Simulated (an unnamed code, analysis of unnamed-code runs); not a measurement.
**B_Si in SiO2 (P3_121), charge −1**

Wanted: the geometry of B_Si at charge −1 in SiO2 (P3_121), and the states that it brings. We take a cell of 72 host atoms with 1 Si taken out and 1 B put in.

Main program and level: unnamed code; plane-wave PAW DFT, PBE; relaxation and single points of a defect supercell at fixed charge in a uniform background.

## 1. Starting point

The cell holds 72 atoms: 23 Si, 48 O and 1 B. Its edges and angles: a = 10.042 Å, b = 10.042 Å, c = 11.019 Å, α = 90.0°, β = 90.0°, γ = 120.0°. It derives from SiO2 (space group P3_121). Nearest the centre at fractional (0.262, 0.262, 0.500): B10 at 0.00 Å, O14 at 1.63 Å, O9 at 1.63 Å, O4 at 1.63 Å, O16 at 1.63 Å, Si12 at 3.12 Å, Si30 at 3.12 Å, Si2 at 3.12 Å. The cell carries charge −1.

Screening for the image-charge correction: ε∞ = (2.49, 2.49, 2.52), ε0 = (4.64, 4.64, 4.86), computed on the host (DFPT, PBEsol, on the r2SCAN cell), and a cell off the functional's own equilibrium shifts the ionic part.

The cell's shortest repeat is 10.0 Å.

## 2. Relaxing the atoms, PBE

Random displacements of about 0.05 Å break the site symmetry at the start, so that the relaxation can reach a distorted minimum if there is one. Forces are taken at the zone centre alone. The cell holds 1 electron more than the neutral one, with a uniform background that keeps it neutral on the whole.

Contents of qm1.relax_smeared/input.yaml:

```yaml
crystal:
  lattice:
    - [10.04161212, 0.0, 0.0]
    - [-5.02080606, 8.69629119, 0.0]
    - [0.0, 0.0, 11.01850023]
  atoms:
    - { symbol: Si, position: [0.26176461, 0.26176461, 0.0] }
    - { symbol: Si, position: [0.0, 0.23823539, 0.33333333] }
    - { symbol: Si, position: [0.23823539, 0.0, 0.16666667] }
    - { symbol: O, position: [0.1279374, 0.20722399, 0.39723509] }
    - { symbol: O, position: [0.29277601, 0.42071341, 0.06390176] }
    - { symbol: O, position: [0.07928659, 0.3720626, 0.23056842] }
    - { symbol: O, position: [0.20722399, 0.1279374, 0.10276491] }
    - { symbol: O, position: [0.3720626, 0.07928659, 0.26943158] }
    - { symbol: O, position: [0.42071341, 0.29277601, 0.43609824] }
    - { symbol: B, position: [0.26176461, 0.26176461, 0.5] }
    - { symbol: Si, position: [0.0, 0.23823539, 0.83333333] }
    - { symbol: Si, position: [0.23823539, 0.0, 0.66666667] }
    - { symbol: O, position: [0.1279374, 0.20722399, 0.89723509] }
    - { symbol: O, position: [0.29277601, 0.42071341, 0.56390176] }
    - { symbol: O, position: [0.07928659, 0.3720626, 0.73056842] }
    - { symbol: O, position: [0.20722399, 0.1279374, 0.60276491] }
    - { symbol: O, position: [0.3720626, 0.07928659, 0.76943158] }
    - { symbol: O, position: [0.42071341, 0.29277601, 0.93609824] }
    - { symbol: Si, position: [0.26176461, 0.76176461, 0.0] }
    - { symbol: Si, position: [0.0, 0.73823539, 0.33333333] }
    - { symbol: Si, position: [0.23823539, 0.5, 0.16666667] }
    - { symbol: O, position: [0.1279374, 0.70722399, 0.39723509] }
    - { symbol: O, position: [0.29277601, 0.92071341, 0.06390176] }
    - { symbol: O, position: [0.07928659, 0.8720626, 0.23056842] }
    - { symbol: O, position: [0.20722399, 0.6279374, 0.10276491] }
    - { symbol: O, position: [0.3720626, 0.57928659, 0.26943158] }
    - { symbol: O, position: [0.42071341, 0.79277601, 0.43609824] }
    - { symbol: Si, position: [0.26176461, 0.76176461, 0.5] }
    - { symbol: Si, position: [0.0, 0.73823539, 0.83333333] }
    - { symbol: Si, position: [0.23823539, 0.5, 0.66666667] }
    - { symbol: O, position: [0.1279374, 0.70722399, 0.89723509] }
    - { symbol: O, position: [0.29277601, 0.92071341, 0.56390176] }
    - { symbol: O, position: [0.07928659, 0.8720626, 0.73056842] }
    - { symbol: O, position: [0.20722399, 0.6279374, 0.60276491] }
    - { symbol: O, position: [0.3720626, 0.57928659, 0.76943158] }
    - { symbol: O, position: [0.42071341, 0.79277601, 0.93609824] }
    - { symbol: Si, position: [0.76176461, 0.26176461, 0.0] }
    - { symbol: Si, position: [0.5, 0.23823539, 0.33333333] }
    - { symbol: Si, position: [0.73823539, 0.0, 0.16666667] }
    - { symbol: O, position: [0.6279374, 0.20722399, 0.39723509] }
    - { symbol: O, position: [0.79277601, 0.42071341, 0.06390176] }
    - { symbol: O, position: [0.57928659, 0.3720626, 0.23056842] }
    - { symbol: O, position: [0.70722399, 0.1279374, 0.10276491] }
    - { symbol: O, position: [0.8720626, 0.07928659, 0.26943158] }
    - { symbol: O, position: [0.92071341, 0.29277601, 0.43609824] }
    - { symbol: Si, position: [0.76176461, 0.26176461, 0.5] }
    - { symbol: Si, position: [0.5, 0.23823539, 0.83333333] }
    - { symbol: Si, position: [0.73823539, 0.0, 0.66666667] }
    - { symbol: O, position: [0.6279374, 0.20722399, 0.89723509] }
    - { symbol: O, position: [0.79277601, 0.42071341, 0.56390176] }
    - { symbol: O, position: [0.57928659, 0.3720626, 0.73056842] }
    - { symbol: O, position: [0.70722399, 0.1279374, 0.60276491] }
    - { symbol: O, position: [0.8720626, 0.07928659, 0.76943158] }
    - { symbol: O, position: [0.92071341, 0.29277601, 0.93609824] }
    - { symbol: Si, position: [0.76176461, 0.76176461, 0.0] }
    - { symbol: Si, position: [0.5, 0.73823539, 0.33333333] }
    - { symbol: Si, position: [0.73823539, 0.5, 0.16666667] }
    - { symbol: O, position: [0.6279374, 0.70722399, 0.39723509] }
    - { symbol: O, position: [0.79277601, 0.92071341, 0.06390176] }
    - { symbol: O, position: [0.57928659, 0.8720626, 0.23056842] }
    - { symbol: O, position: [0.70722399, 0.6279374, 0.10276491] }
    - { symbol: O, position: [0.8720626, 0.57928659, 0.26943158] }
    - { symbol: O, position: [0.92071341, 0.79277601, 0.43609824] }
    - { symbol: Si, position: [0.76176461, 0.76176461, 0.5] }
    - { symbol: Si, position: [0.5, 0.73823539, 0.83333333] }
    - { symbol: Si, position: [0.73823539, 0.5, 0.66666667] }
    - { symbol: O, position: [0.6279374, 0.70722399, 0.89723509] }
    - { symbol: O, position: [0.79277601, 0.92071341, 0.56390176] }
    - { symbol: O, position: [0.57928659, 0.8720626, 0.73056842] }
    - { symbol: O, position: [0.70722399, 0.6279374, 0.60276491] }
    - { symbol: O, position: [0.8720626, 0.57928659, 0.76943158] }
    - { symbol: O, position: [0.92071341, 0.79277601, 0.93609824] }
  host:
    repeats: [2, 2, 2]
    atoms:
      - { symbol: Si, position: [0.52352922, 0.52352922, 0.0] }
      - { symbol: Si, position: [0.0, 0.47647078, 0.66666667] }
      # ... 7 more atoms of the perfect host
total_charge: -1
basis:
  ecutwfc: 420
  xc_grid: 2
hamiltonian:
  xc: pbe
  pseudopotentials: { kind: paw, paw: { folder: soft_1 } }
kpoints:
  mp_grid: { grid: [1, 1, 1] }
scf:
  occupations: { method: fermi_dirac, width: 0.01 }
  max_iter: 80
output:
  forces: true
  charged_corrections:
    epsilon: [2.49, 2.49, 2.52]
    static_epsilon: [4.64, 4.64, 4.86]
    defect_position: [0.261765, 0.261765, 0.5]
relax:
  f_tol: 0.01
  max_steps: 80
  random_displacement: { amplitude: 0.05, seed: 954 }
checkpoint:
  write: "../qm1.relax_smeared.run"
  compress: false
  write_wavefunctions: true
  write_every: 100000
```

Command:

```
> dft run input.yaml --threads 4 --pin off --max-ram 7536MiB --backend cpu --events-out ev --progress --plain --runs-dir out
```

Numbers of over 12 decimals in the logs are rounded to 6 here.

What it wrote:

```text
[... repeated set-up lines and file paths are left out, and long positions are rounded to six places ...]
Engine: dft, aarch64-unknown-linux-gnu
Pseudopotentials: kind: paw
Pseudopotential: Si, paw, valence charge 4, recommended cutoff 420 eV (normal), soft_1/Si.paw
Pseudopotential: O, paw, valence charge 6, recommended cutoff 420 eV (normal), soft_1/O.paw
Pseudopotential: B, paw, valence charge 3, recommended cutoff 420 eV (normal), soft_1/B.paw
Functional definition: PBE
  parameter kappa = 0.804
  parameter beta = 0.066725
  exchange = pbe_x(kappa = kappa, mu = beta*pi^2/3)
  correlation = pbe_c(beta = beta)
Crystal: 72 atoms, lattice volume = 962.188 Å³
Basis set: ecut = 420 eV, 18793 PW (Γ), exchange–correlation on 144×144×150 points (8 copies of the dense FFT grid, shifted against one another)
Bands: 264, of which v1, the nominal top of the filled ones, is band 192 counted from 1 (191 counted from 0)
Symmetry: 1 space group operations
k-points: 1
Non-local potential: Si, projectors of the file, l = 0: 2, l = 1: 2, l = 2: 1
Non-local potential: O, projectors of the file, l = 0: 2, l = 1: 2, l = 2: 1
Non-local potential: B, projectors of the file, l = 0: 2, l = 1: 2, l = 2: 1
PAW form: soft (Blöchl's): semilocal exchange-correlation on the pseudo side does not see the compensation charge
PAW one-centre angular grid: Si, 110 points (default); XC on 64 Gauss nodes
PAW one-centre angular grid: O, 110 points (default); XC on 64 Gauss nodes
PAW one-centre angular grid: B, 110 points (default); XC on 64 Gauss nodes
Initial density: superposition of atomic densities (chi_scale 0.1, normalization cell, long waves kept (reshape's long-wave potential 0.11 eV rms))
Initial wavefunctions: pseudopotential atomic-orbital guess
Functional: x = pbe(κ = 0.804, μ = 0.219515), c = pbe(β = 0.066725)
SCF iter   1: F=—  HF=-42122.889868 eV  |F-HF|=—  |Δ(HF+E_count)|=         —  Δρ=1.22e-1  dr2=1.32e2  ethr=3.10e-3  ⟨swp⟩=6.0  Hψ=1167  notcnv=0  defer=29
preconditioner: auto → Resta (q_TF=auto, 2.341 Å⁻¹)  ε∞=2.8  [insulator: Δε(μ)=5.795 eV  Ē_g=17.621 eV  σ=0.010 eV  W_gap=1.00  n_scr=212 (ndim 8)  ℏωp=23.5 eV  f_vac=0.015  D(μ)=0.00/eV (n_scr^D=0)  ε∞_Penn≈2.8]
SCF iter   2: F=—  HF=-42087.538537 eV  |F-HF|=—  |Δ(HF+E_count)|=    3.54e1  Δρ=4.25e-2  dr2=7.24e0  ethr=3.10e-3  ⟨swp⟩=4.0  Hψ=652  notcnv=0  defer=66
SCF iter   3: F=—  HF=-42087.043053 eV  |F-HF|=—  |Δ(HF+E_count)|=   4.95e-1  Δρ=2.09e-2  dr2=2.37e0  ethr=1.89e-3  ⟨swp⟩=2.0  Hψ=204  notcnv=0  defer=66
SCF iter   4: F=—  HF=-42087.205692 eV  |F-HF|=—  |Δ(HF+E_count)|=   1.63e-1  Δρ=4.32e-3  dr2=1.32e-1  ethr=6.16e-4  ⟨swp⟩=3.0  Hψ=500  notcnv=0  defer=66
SCF iter   5: F=—  HF=-42087.194750 eV  |F-HF|=—  |Δ(HF+E_count)|=   1.09e-2  Δρ=1.24e-3  dr2=1.27e-2  ethr=3.43e-5  ⟨swp⟩=3.0  Hψ=353  notcnv=0  defer=66
SCF iter   6: F=—  HF=-42087.212164 eV  |F-HF|=—  |Δ(HF+E_count)|=   1.74e-2  Δρ=4.70e-4  dr2=1.83e-3  ethr=3.31e-6  ⟨swp⟩=3.0  Hψ=461  notcnv=0  defer=66
SCF iter   7: F=—  HF=-42087.212515 eV  |F-HF|=—  |Δ(HF+E_count)|=   3.50e-4  Δρ=2.06e-4  dr2=3.46e-4  ethr=4.78e-7  ⟨swp⟩=2.0  Hψ=352  notcnv=0  defer=66
SCF iter   8: F=—  HF=-42087.212631 eV  |F-HF|=—  |Δ(HF+E_count)|=   1.16e-4  Δρ=5.41e-5  dr2=2.68e-5  ethr=9.01e-8  ⟨swp⟩=2.0  Hψ=346  notcnv=0  defer=66
SCF iter   9: F=—  HF=-42087.212677 eV  |F-HF|=—  |Δ(HF+E_count)|=   4.62e-5  Δρ=3.35e-5  dr2=7.78e-6  ethr=6.97e-9  ⟨swp⟩=2.0  Hψ=390  notcnv=0  defer=66
SCF iter  10: F=-42087.212678 eV  HF=-42087.212677 eV  |F-HF|=6.58e-7  |Δ(HF+E_count)|=   2.11e-7  Δρ=8.57e-6  dr2=5.59e-7  ethr=6.51e-10  ⟨swp⟩=5.0  Hψ=917  notcnv=0
SCF 1 converged in 10 iterations: F = -42087.212678 eV  dr2 = 5.59e-7
  greatest PAW one-centre occupation: 0.864 electrons in one spin orbital (limit 2), on the O atom at site 62 (counted from 0), in its partial waves of l = 0
relax step   1: F+E_penalty+E_count = -42087.21267792 eV  Δ(F+E_penalty+E_count) = +0.000e0 eV  max|allowed force component| = 4.470e0 eV/Å  Δτ_max = 0.0000 Å  (10 SCF iters, dr2 threshold 2.50e-6 eV, accepted)
[... the SCF cycles and remarks between the steps are left out from here to the last step ...]
relax step   2: F+E_penalty+E_count = -42089.79531571 eV  Δ(F+E_penalty+E_count) = -2.583e0 eV  max|allowed force component| = 2.899e0 eV/Å  Δτ_max = 0.1080 Å  (6 SCF iters, dr2 threshold 1.00e-4 eV, accepted)
relax step   3: F+E_penalty+E_count = -42091.30443706 eV  Δ(F+E_penalty+E_count) = -1.509e0 eV  max|allowed force component| = 5.475e-1 eV/Å  Δτ_max = 0.2000 Å  (6 SCF iters, dr2 threshold 1.00e-4 eV, accepted)
relax step   4: F+E_penalty+E_count = -42091.45543290 eV  Δ(F+E_penalty+E_count) = -1.510e-1 eV  max|allowed force component| = 3.088e-1 eV/Å  Δτ_max = 0.1604 Å  (7 SCF iters, dr2 threshold 1.87e-5 eV, accepted)
relax step   5: F+E_penalty+E_count = -42091.46862183 eV  Δ(F+E_penalty+E_count) = -1.319e-2 eV  max|allowed force component| = 4.062e-2 eV/Å  Δτ_max = 0.0405 Å  (6 SCF iters, dr2 threshold 5.96e-6 eV, accepted)
relax step   6: F+E_penalty+E_count = -42091.46908403 eV  Δ(F+E_penalty+E_count) = -4.622e-4 eV  max|allowed force component| = 3.537e-2 eV/Å  Δτ_max = 0.0162 Å  (7 SCF iters, dr2 threshold 1.03e-7 eV, accepted)
SCF iter   1: F=—  HF=-42091.470290 eV  |F-HF|=—  |Δ(HF+E_count)|=         —  Δρ=2.86e-4  dr2=5.85e-4  ethr=1.34e-6  ⟨swp⟩=5.0  Hψ=629  notcnv=0  defer=66
SCF iter   2: F=—  HF=-42091.470134 eV  |F-HF|=—  |Δ(HF+E_count)|=   1.55e-4  Δρ=1.51e-4  dr2=1.66e-4  ethr=1.52e-7  ⟨swp⟩=2.0  Hψ=406  notcnv=0  defer=66
SCF iter   3: F=—  HF=-42091.470106 eV  |F-HF|=—  |Δ(HF+E_count)|=   2.80e-5  Δρ=6.52e-5  dr2=2.84e-5  ethr=4.32e-8  ⟨swp⟩=2.0  Hψ=368  notcnv=0  defer=66
SCF iter   4: F=—  HF=-42091.469412 eV  |F-HF|=—  |Δ(HF+E_count)|=   6.94e-4  Δρ=1.55e-5  dr2=1.41e-6  ethr=7.40e-9  ⟨swp⟩=2.0  Hψ=376  notcnv=0  defer=66
SCF iter   5: F=—  HF=-42091.469413 eV  |F-HF|=—  |Δ(HF+E_count)|=   2.73e-7  Δρ=4.50e-6  dr2=1.62e-7  ethr=3.67e-10  ⟨swp⟩=2.0  Hψ=383  notcnv=0  defer=66
SCF iter   6: F=-42091.469413 eV  HF=-42091.469413 eV  |F-HF|=8.45e-9  |Δ(HF+E_count)|=   1.16e-8  Δρ=1.83e-6  dr2=2.51e-8  ethr=2.60e-11  ⟨swp⟩=4.0  Hψ=796  notcnv=0
SCF 7 converged in 6 iterations: F = -42091.469413 eV  dr2 = 2.51e-8
relax step   7: F+E_penalty+E_count = -42091.46941265 eV  Δ(F+E_penalty+E_count) = -3.286e-4 eV  max|allowed force component| = 2.577e-3 eV/Å  Δτ_max = 0.0042 Å  (6 SCF iters, accepted)
NSCF: frozen V_eff on 1 k-points
the band table was solved once a step of the walk had ended and its energy, with any forces and stress, was formed, with the checks that follow a solve (1306 applications of the Hamiltonian). They found nothing against the state; [...]
SCF converged after 6 iterations
Free energy (F): -42091.469413 eV
Harris-Foulkes:  -42091.469413 eV  (|F-HF|=8.45e-9)
Internal energy: -42091.469413 eV  (E = F + TS)
E sigma→0 (E₀):  -42091.469413 eV
Fermi energy:    5.141786 eV
--- Per-component energies (eV) ---
  E_band       = -1860.987838
  E_kinetic    = 9316.167038
  E_local      = -24433.801704  (includes V_loc(G=0)·N_el)
  E_nonlocal   = 3021.613043
  E_hartree    = 8992.771714
  E_xc         = -4796.717186
  E_vxc        = -5561.040240  (∫ρ·V_xc dr)
  E_paw        = -19710.208392  (= ΣΔE_a)
  E_vpaw       = -2189.500418  (= ΣTr[D̂ρ^β])
  E_aug_tail   = 0.040043  (compensation charges beyond the density's cutoff)
  E_ewald      = -14481.333969
  E_smearing   = -0.000000  (= −TS)
  E_closure    = 0.000000  (closes the sum)
  E_deformation_potential = -11.072792  (in the stress; not in F)
  Σ components = -42091.469413   (vs F -42091.469413, Δ=0.00e0)
--- Forces (eV/Å), atoms counted from 1 ---
  atom   1  Si     0.00050471     0.00096396     0.00070547
  atom   2  Si     0.00221732     0.00025914     0.00161201
  [... 1 atom left out ...]
  atom   4  O     -0.00052365     0.00016660    -0.00036486
  [... 3 atoms left out ...]
  atom   8  O     -0.00035867    -0.00020222    -0.00049924
  atom   9  O      0.00027278     0.00034083    -0.00006445
  atom  10  B     -0.00037306    -0.00111755    -0.00045486
  [... 1 atom left out ...]
  atom  12  Si    -0.00088804     0.00257701    -0.00251339
  [... 1 atom left out ...]
  atom  14  O     -0.00040797     0.00070687     0.00064230
  [... 1 atom left out ...]
  atom  16  O      0.00090753    -0.00111523     0.00116979
  [... 13 atoms left out ...]
  atom  30  Si     0.00023045     0.00067993     0.00109922
  [... 7 atoms left out ...]
  atom  38  Si     0.00105554     0.00048661    -0.00177996
  [... 34 atoms left out ...]
  max |Σ_I F_I| component: 2.08e-5 eV/Å
--- Charged-cell corrections in eV (Makov–Payne, q = -1.000 e, ε = [4.640, 4.640, 4.860]) ---
  F (periodic)     = -42091.469413  (uncorrected; the corrections below are reported, never added to it)
  E_corr1          = +0.439665  (monopole, q²α_M/2ε̄L, of the cell on which ε is isotropic)
  F Makov-Payne    = -42091.029747  (F + E_corr1; no measured alignment; for a localised charge, not one spread in a band: unchecked)
  no potential alignment in this run, which stands beside a crystal: run the host's input off dft write-host-input, and read the two finished runs by dft place-levels (neither reads a slab, a wire or a sheet, whose cell leaves a vacuum)
--- Band table (eV) ---
  k-point 0: bands = ["-17.4056", "-17.0294", "-17.0025", "-16.9929", [... 256 left out ...] "13.4750", "13.4792", "13.5438", "13.5727"]
--- Relaxed structure (7 steps of the walk, 7 accepted, 0 SCFs on fresh bases) ---
  F+E_penalty+E_count = -42091.46941265 eV   max|allowed force component| = 2.577e-3 eV/Å
  atoms:
    - { symbol: Si, position: [0.256428, 0.256722, -0.000699] }
    - { symbol: Si, position: [0.011374, 0.238052, 0.341246] }
    [... 1 atom left out ...]
    - { symbol: O, position: [0.136104, 0.208660, 0.406013] }
    [... 3 atoms left out ...]
    - { symbol: O, position: [0.371820, 0.081829, 0.269565] }
    - { symbol: O, position: [0.404021, 0.288094, 0.441869] }
    - { symbol: B, position: [0.258535, 0.258881, 0.499308] }
    [... 1 atom left out ...]
    - { symbol: Si, position: [0.237760, 0.011722, 0.657349] }
    [... 1 atom left out ...]
    - { symbol: O, position: [0.287704, 0.404352, 0.556737] }
    [... 1 atom left out ...]
    - { symbol: O, position: [0.208360, 0.136464, 0.592608] }
    [... 13 atoms left out ...]
    - { symbol: Si, position: [0.241352, 0.487982, 0.657026] }
    [... 7 atoms left out ...]
    - { symbol: Si, position: [0.487627, 0.241690, 0.341599] }
    [... 34 atoms left out ...]
```

Run time: 41 s. Hardware: 4 threads of Arm Neoverse V1, shared host; peak memory 1.1 GiB.

The steps of the relaxation:

| step | energy less that of the first step (eV) | largest force component (eV/Å) |
| --- | --- | --- |
| 1 | 0.0000 | 4.4695 |
| 2 | -2.5826 | 2.8990 |
| 3 | -4.0918 | 0.5475 |
| 4 | -4.2428 | 0.3088 |
| 5 | -4.2559 | 0.0406 |
| 6 | -4.2564 | 0.0354 |
| 7 | -4.2567 | 0.0026 |

The atoms that moved most (Å, from the sites as typed, ahead of the random displacement, the mean shift of all atoms taken out):

| atom | dx | dy | dz | length |
| --- | --- | --- | --- | --- |
| Si38 | -0.138 | 0.030 | 0.099 | 0.173 |
| Si30 | 0.095 | -0.105 | -0.099 | 0.172 |
| O9 | -0.141 | -0.041 | 0.071 | 0.163 |
| O14 | 0.034 | -0.143 | -0.071 | 0.163 |
| Si12 | -0.061 | 0.102 | -0.095 | 0.152 |
| Si2 | 0.118 | -0.002 | 0.095 | 0.152 |
| O33 | -0.047 | 0.136 | 0.020 | 0.145 |
| O44 | 0.141 | 0.027 | -0.019 | 0.145 |

The largest force component ends at 0.0026 eV/Å, within the tolerance of 0.01 eV/Å. The energy fell by 4.26 eV, counted from the randomly displaced start.

Neighbours of B10 at the end:

| atom | distance (Å) |
| --- | --- |
| O14 | 1.481 |
| O9 | 1.481 |
| O16 | 1.484 |
| O4 | 1.484 |
| Si2 | 2.953 |
| Si12 | 2.953 |
| Si38 | 2.956 |
| Si30 | 2.956 |

[end of part 1 of 2]

[Logs are printed without paths, hosts, clocks, repeated set-up lines and the standing remarks that a program may print on its own settings, such as how far it seeks lower states.]

[Hosts, paths, dates, database ids (printed as entryN), source tags and the programs' standing remarks are cut or masked in the printed files.]

[A defect's name tells the site on which it was built; relaxed atoms can leave that site.]

[For some hosts the program warned that the k-mesh of the response run may be too coarse for force constants and the static dielectric constant; such warnings are not shown here.]
